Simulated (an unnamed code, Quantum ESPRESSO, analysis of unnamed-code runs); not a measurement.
## Al2ZnS4 (Fd-3m), nudged elastic band: V_S hop (3.3 Å) (q = +2) (Quantum ESPRESSO)

Aim: the barrier of one jump in Al2ZnS4 (Fd-3m) at charge +2: V_S hop (3.3 Å). The model is a cell of 56 host atoms with 1 S taken out; S is the atom that moves.

Calculated with Quantum ESPRESSO 7.5; Quantum ESPRESSO plane-wave DFT, PBEsol, GBRV 1.5 PBEsol potentials; nudged elastic band between two relaxed defect structures at fixed charge in a uniform background.

This is a report of a sequence of runs, with most program output left out.

**1. Set-up**

The cell holds 55 atoms: 16 Al, 8 Zn and 31 S. Cell: a = 9.974 Å, b = 9.974 Å, c = 9.974 Å, α = 90.0°, β = 90.0°, γ = 90.0°. It derives from Al2ZnS4 (space group Fd-3m). Nearest the centre at fractional (0.500, 0.616, 0.500): S55 at 1.55 Å, Al12 at 1.99 Å, Al6 at 1.99 Å, S32 at 2.76 Å, S50 at 2.77 Å, Al15 at 2.98 Å, S29 at 3.08 Å, S43 at 3.08 Å. The cell carries charge +2.

The cell's shortest repeat is 10.0 Å.

**2. Relaxation of the start point, charge +2**

The ends come first: from an unrelaxed start the top is counted from too high an energy, and the barrier comes out too low. Quantum ESPRESSO starts from the structure that the unnamed code relaxed. The charge of +2 is set by the electron count, and a uniform background keeps the cell neutral.

The input, pw.in:

```
&CONTROL
  calculation = 'relax'
  prefix = 'pwscf'
  outdir = './tmp'
  pseudo_dir = './pseudo'
  tprnfor = .true.
  disk_io = 'low'
  nstep = 70
  forc_conv_thr = 0.00078
  etot_conv_thr = 0.0001
/
&SYSTEM
  ibrav = 0
  nat = 55
  ntyp = 3
  ecutwfc = 40
  ecutrho = 324
  nbnd = 200
  occupations = 'fixed'
  tot_charge = 2
  nosym = .true.
/
&ELECTRONS
  conv_thr = 6d-08
  electron_maxstep = 100
  mixing_beta = 0.5
/
&IONS
  ion_dynamics = 'bfgs'
/
ATOMIC_SPECIES
Al    26.9815 al_pbesol_v1.uspp.F.UPF
Zn    65.3800 zn_pbesol_v1.uspp.F.UPF
S     32.0600 s_pbesol_v1.4.uspp.F.UPF
CELL_PARAMETERS angstrom
   9.9740448050    0.0000000000    0.0000000000
   0.0000000000    9.9740448050    0.0000000000
   0.0000000000    0.0000000000    9.9740448050
ATOMIC_POSITIONS crystal
Al     0.3770161998    0.3427424498    0.6230172497
Al     0.3751858398    0.8786678596    0.1258727599
Al     0.8745862696    0.3749748098    0.1253979299
Al     0.8740568296    0.8784500596    0.6249661797
Al     0.3752039498    0.1259159099    0.8786349896
Al     0.3770168998    0.6230368897    0.3427214298
Al     0.8745765896    0.1254279799    0.3749507798
Al     0.8740409696    0.6249966097    0.8784037396
[... 43 atom lines left out ...]
S      0.1159504199    0.1157821199    0.3847070898
S      0.1132329999    0.6140307497    0.8860406796
S      0.6152181197    0.1161344599    0.8840663696
S      0.6102754797    0.6177479597    0.3896075698
K_POINTS crystal
1
0.25 0.25 0.25 1.0
```

The run is started by

```sh
$ OMP_NUM_THREADS=1 mpirun -n 16 pw.x -in pw.in > pw.out
```

The job ended after 83 s (16 MPI ranks of Arm Neoverse N1, shared host; peak memory 4.2 GiB).

Hardly anything moved in the relaxation; the energy changed by under 0.2 meV an atom.

Neighbours of S55 at the end:

| atom | distance (Å) |
| --- | --- |
| Zn20 | 2.367 |
| Al6 | 2.374 |
| Al12 | 2.375 |
| Al15 | 2.429 |
| S32 | 3.210 |
| S50 | 3.218 |
| S29 | 3.440 |
| S43 | 3.445 |

Numbers from this step:

* highest filled level: 6.203 eV
* lowest empty level: 8.831 eV
* r.m.s. move of the farther half of the atoms: 0.05152 Å
* largest move from the ideal geometry of this structure, a common shift of the far atoms taken out: 0.6649 Å

The forces met the threshold at once, with a largest force component of 0.014 eV/Å, so no atom was moved.

**3. Relaxation of the end point, charge +2**

The end point is relaxed in the same cell and settings, so that the two energies compare. It starts from the unnamed code's end point.

The input, pw.in:

```
&CONTROL
  calculation = 'relax'
  prefix = 'pwscf'
  outdir = './tmp'
  pseudo_dir = './pseudo'
  tprnfor = .true.
  disk_io = 'low'
  nstep = 70
  forc_conv_thr = 0.00078
  etot_conv_thr = 0.0001
/
&SYSTEM
  ibrav = 0
  nat = 55
  ntyp = 3
  ecutwfc = 40
  ecutrho = 324
  nbnd = 200
  occupations = 'fixed'
  tot_charge = 2
  nosym = .true.
/
&ELECTRONS
  conv_thr = 6d-08
  electron_maxstep = 100
  mixing_beta = 0.5
/
&IONS
  ion_dynamics = 'bfgs'
/
ATOMIC_SPECIES
Al    26.9815 al_pbesol_v1.uspp.F.UPF
Zn    65.3800 zn_pbesol_v1.uspp.F.UPF
S     32.0600 s_pbesol_v1.4.uspp.F.UPF
CELL_PARAMETERS angstrom
   9.9740448050    0.0000000000    0.0000000000
   0.0000000000    9.9740448050    0.0000000000
   0.0000000000    0.0000000000    9.9740448050
ATOMIC_POSITIONS crystal
Al     0.3741562198    0.3753166698    0.6258250297
Al     0.3698366398    0.8757837796    0.1252583399
[... 3 atom lines left out ...]
Al     0.3419194298    0.6230970997    0.3780831998
[... 5 atom lines left out ...]
Al     0.6220390697    0.6231328697    0.6578491097
[... 2 atom lines left out ...]
Al     0.6221185397    0.3428001298    0.3779013698
[... 2 atom lines left out ...]
Zn     0.2513562499    0.7530024896    0.7499345996
[... 4 atom lines left out ...]
Zn     0.4930613198   -0.0069769800    0.5061453597
[... 5 atom lines left out ...]
S      0.3658047698    0.8598386296    0.3665350998
[... 2 atom lines left out ...]
S      0.3895426898    0.3904519098    0.3833500598
[... 4 atom lines left out ...]
S      0.3660157998    0.6344926697    0.1411941899
[... 5 atom lines left out ...]
S      0.6336551797    0.8602275196    0.6339783997
[... 6 atom lines left out ...]
S      0.6168692797    0.3896011998    0.6111502697
[... 4 atom lines left out ...]
S      0.3885338198    0.6179873597    0.6113407497
K_POINTS crystal
1
0.25 0.25 0.25 1.0
```

The job ended after 83 s (16 MPI ranks; peak memory 4.2 GiB; 22 min of CPU time).

No atom moved by 0.005 Å in the relaxation.

Neighbours of S55 at the end:

| atom | distance (Å) |
| --- | --- |
| Zn18 | 2.366 |
| Al6 | 2.373 |
| Al12 | 2.375 |
| Al1 | 2.429 |
| S32 | 3.213 |
| S50 | 3.221 |
| S29 | 3.440 |
| S43 | 3.445 |

Read from the output:

* highest filled level: 6.203 eV
* lowest empty level: 8.828 eV
* r.m.s. move of the farther half of the atoms: 0.05127 Å
* largest move from the ideal geometry of this structure, a common shift of the far atoms taken out: 0.6609 Å

The forces met the threshold at once, with a largest force component of 0.020 eV/Å, so no atom was moved. The end lies within 1 meV of the start.

**4. Nudged elastic band, charge +2**

5 movable images are laid between the ends on the band that the unnamed code converged, shifted to this program's ends. Each image feels the true force across the path and a spring force along it. The highest image is set to climb to the top of the path.

This step: Quantum ESPRESSO plane-wave DFT, PBEsol, GBRV 1.5 PBEsol potentials; nudged elastic band between two relaxed defect structures at fixed charge in a uniform background.

The input, neb.in:

```
BEGIN
BEGIN_PATH_INPUT
&PATH
  restart_mode = 'from_scratch'
  string_method = 'neb'
  nstep_path = 45
  ds = 1.5
  opt_scheme = 'broyden'
  num_of_images = 7
  k_max = 0.3
  k_min = 0.2
  CI_scheme = 'auto'
  path_thr = 0.05
/
END_PATH_INPUT
BEGIN_ENGINE_INPUT
&CONTROL
  prefix = 'pwscf'
  outdir = './tmp'
  pseudo_dir = './pseudo'
  disk_io = 'low'
/
&SYSTEM
  ibrav = 0
  nat = 55
  ntyp = 3
  ecutwfc = 40
  ecutrho = 324
  nbnd = 200
  occupations = 'fixed'
  tot_charge = 2
  nosym = .true.
/
&ELECTRONS
  conv_thr = 6d-08
  electron_maxstep = 100
  mixing_beta = 0.5
/
ATOMIC_SPECIES
Al    26.9815 al_pbesol_v1.uspp.F.UPF
Zn    65.3800 zn_pbesol_v1.uspp.F.UPF
S     32.0600 s_pbesol_v1.4.uspp.F.UPF
CELL_PARAMETERS angstrom
   9.9740448050    0.0000000000    0.0000000000
   0.0000000000    9.9740448050    0.0000000000
   0.0000000000    0.0000000000    9.9740448050
BEGIN_POSITIONS
FIRST_IMAGE
ATOMIC_POSITIONS crystal
Al     0.3770161998    0.3427424498    0.6230172497
Al     0.3751858398    0.8786678596    0.1258727599
Al     0.8745862696    0.3749748098    0.1253979299
Al     0.8740568296    0.8784500596    0.6249661797
Al     0.3752039498    0.1259159099    0.8786349896
Al     0.3770168998    0.6230368897    0.3427214298
Al     0.8745765896    0.1254279799    0.3749507798
Al     0.8740409696    0.6249966097    0.8784037396
Al     0.1215322099    0.1256712199    0.6247880597
Al     0.1215053399    0.6248187197    0.1256356099
Al     0.6250364497    0.1255832199    0.1255586999
Al     0.6570560897    0.6231070697    0.6230696897
Al     0.1243082899    0.3706691098    0.8757134496
Al     0.1243221899    0.8757730396    0.3706317798
Al     0.6248725597    0.3750705098    0.3750163998
Al     0.6294617597    0.8760692996    0.8760234296
Zn     0.2479891599    0.2526525599    0.2526219199
Zn     0.2123038499    0.7890729796    0.7890291396
Zn     0.7489583896    0.2524314799    0.7527603196
Zn     0.7489649396    0.7528118496    0.2523812499
Zn    -0.0025123100    0.0014743800    0.0014409600
Zn     0.0060955500    0.4937414698    0.4937080298
Zn     0.5052464897   -0.0071685400    0.4939168298
Zn     0.5052347597    0.4939485798   -0.0071844200
S      0.3834953898    0.1193455899    0.1193033699
S      0.8808253096    0.1188706999    0.6163476097
S      0.8808099496    0.6163852097    0.1188300199
S      0.3656376198    0.3666653398    0.8597405396
S      0.3656431898    0.8597771096    0.3666343898
S      0.8646133696    0.3661548798    0.3661209998
S      0.8674703596    0.8654445496    0.8654154096
S      0.3824655298    0.3904200698    0.3903955198
S      0.3868146898    0.8872296296    0.8871947696
S      0.8844117896    0.3853361498    0.8843397996
S      0.8844088796    0.8843805396    0.3852971398
S      0.3658908998    0.1166388199    0.6338497697
S      0.3658940798    0.6338717097    0.1166335999
S      0.8656174496    0.1347938399    0.1347685199
S      0.8833215896    0.6341791097    0.6341488297
S      0.1401780599    0.3669778098    0.6344045497
S      0.1343616799    0.8657158796    0.1324717299
S      0.6334867697    0.3669322898    0.1352162099
S      0.6330872997    0.8601740496    0.6345944997
S      0.1343736599    0.1324928999    0.8656798296
S      0.1401837799    0.6344439997    0.3669420098
S      0.6334889397    0.1352533899    0.3668867398
S      0.6330807697    0.6346215697    0.8601369896
S      0.1159572899    0.3847295598    0.1157352899
S      0.1132401999    0.8860739796    0.6140020097
S      0.6102759697    0.3896283798    0.6176982697
S      0.6152156097    0.8840971296    0.1160907499
S      0.1159504199    0.1157821199    0.3847070898
S      0.1132329999    0.6140307497    0.8860406796
S      0.6152181197    0.1161344599    0.8840663696
S      0.6102754797    0.6177479597    0.3896075698
INTERMEDIATE_IMAGE
ATOMIC_POSITIONS crystal
Al     0.3811770978    0.3446304674    0.6188497327
Al     0.3720183612    0.8785398109    0.1244285575
[... 53 atom lines left out ...]
INTERMEDIATE_IMAGE
ATOMIC_POSITIONS crystal
Al     0.3848246580    0.3509334582    0.6148858211
Al     0.3702147399    0.8794437288    0.1238364618
[... 53 atom lines left out ...]
INTERMEDIATE_IMAGE
ATOMIC_POSITIONS crystal
Al     0.3882104951    0.3620189504    0.6111499306
Al     0.3691664435    0.8803661066    0.1234426928
[... 53 atom lines left out ...]
INTERMEDIATE_IMAGE
ATOMIC_POSITIONS crystal
Al     0.3867232140    0.3714082946    0.6126612723
Al     0.3685142104    0.8802212449    0.1237771494
[... 53 atom lines left out ...]
INTERMEDIATE_IMAGE
ATOMIC_POSITIONS crystal
Al     0.3819893820    0.3765500394    0.6175398517
Al     0.3682002025    0.8787563428    0.1239402661
[... 53 atom lines left out ...]
LAST_IMAGE
ATOMIC_POSITIONS crystal
Al     0.3741562198    0.3753166698    0.6258250319
Al     0.3698366398    0.8757837796    0.1252583421
[... 3 atom lines left out ...]
Al     0.3419194298    0.6230970997    0.3780832020
[... 5 atom lines left out ...]
Al     0.6220390697    0.6231328697    0.6578491119
[... 2 atom lines left out ...]
Al     0.6221185397    0.3428001298    0.3779013720
[... 4 atom lines left out ...]
Zn     0.7880288996    0.7886623196    0.2133370021
[... 2 atom lines left out ...]
Zn     0.4930613198   -0.0069769800    0.5061453619
[... 5 atom lines left out ...]
S      0.3658047698    0.8598386296    0.3665351020
[... 2 atom lines left out ...]
S      0.3895426898    0.3904519098    0.3833500620
[... 10 atom lines left out ...]
S      0.6336551797    0.8602275196    0.6339784019
[... 1 atom line left out ...]
S      0.1158743399    0.6339114597    0.3668461220
[... 4 atom lines left out ...]
S      0.6168692797    0.3896011998    0.6111502719
[... 4 atom lines left out ...]
S      0.3885338198    0.6179873597    0.6113407519
END_POSITIONS
K_POINTS crystal
1
0.25 0.25 0.25 1.0
END_ENGINE_INPUT
END
```

The run is started by

```sh
$ OMP_NUM_THREADS=1 mpirun -n 16 neb.x -ni 4 -inp neb.in > neb.out
```

Elapsed: 42 min, on 16 MPI ranks; peak memory 12 GiB; 11 h of CPU time.

The path, image by image:

| image | path (Å) | energy (eV) | S55: x, y, z (Å) |
| --- | --- | --- | --- |
| 0 | 0.000 | 0.0000 | 6.087, 6.161, 3.886 |
| 1 | 0.786 | 0.6983 | 5.735, 6.120, 4.235 |
| 2 | 1.435 | 1.6760 | 5.349, 6.002, 4.622 |
| 3 | 1.997 | 2.1222 | 4.981, 5.910, 4.990 |
| 4 | 2.560 | 1.6737 | 4.612, 6.002, 5.359 |
| 5 | 3.209 | 0.6954 | 4.225, 6.121, 5.745 |
| 6 | 3.995 | 0.0001 | 3.875, 6.164, 6.098 |

Read from the output:

| Item | Value |
| --- | --- |
| barrier forward | 2.122 eV |
| barrier backward | 2.122 eV |
| end less start | 1.34e-4 eV |
| hop length | 3.128 Å |

The band met its tolerance of 0.05 eV/Å after 4 iterations, with image 3 on top (the start counts as 0). S55, which moves farthest between the ends, has 1 Zn at 2.37 Å and 3 Al at 2.37 to 2.43 Å nearest at the start and 2 Al at 2.19 Å at the top.

**5. What came out**

```json
{"barrier forward": "2.12 eV", "barrier backward": "2.12 eV", "end less start": "0.00 eV", "hop length": "3.13 Å", "band iterations, as the log counts them": "4"}
```

What this shows: The top of the band lies 2.12 eV above the start and 2.12 eV above the end, which are alike in energy and neighbours. With an assumed prefactor of 1e13 per second it gives one hop a second along this one path at about 820 K; whether such hops link up through the crystal wasn't checked. The order of the top as a saddle was not checked for all atoms, so a bent path could be lower. No image-charge correction is applied; it largely cancels along a path if the charge stays localised alike. What this leaves open: one k-point off the zone centre stands for the whole zone.

[Logs are printed without paths, hosts, clocks, repeated set-up lines and the standing remarks that a program may print on its own settings, such as how far it seeks lower states.]

[Hosts, paths, dates, database ids (printed as entryN), source tags and the programs' standing remarks are cut or masked in the printed files.]
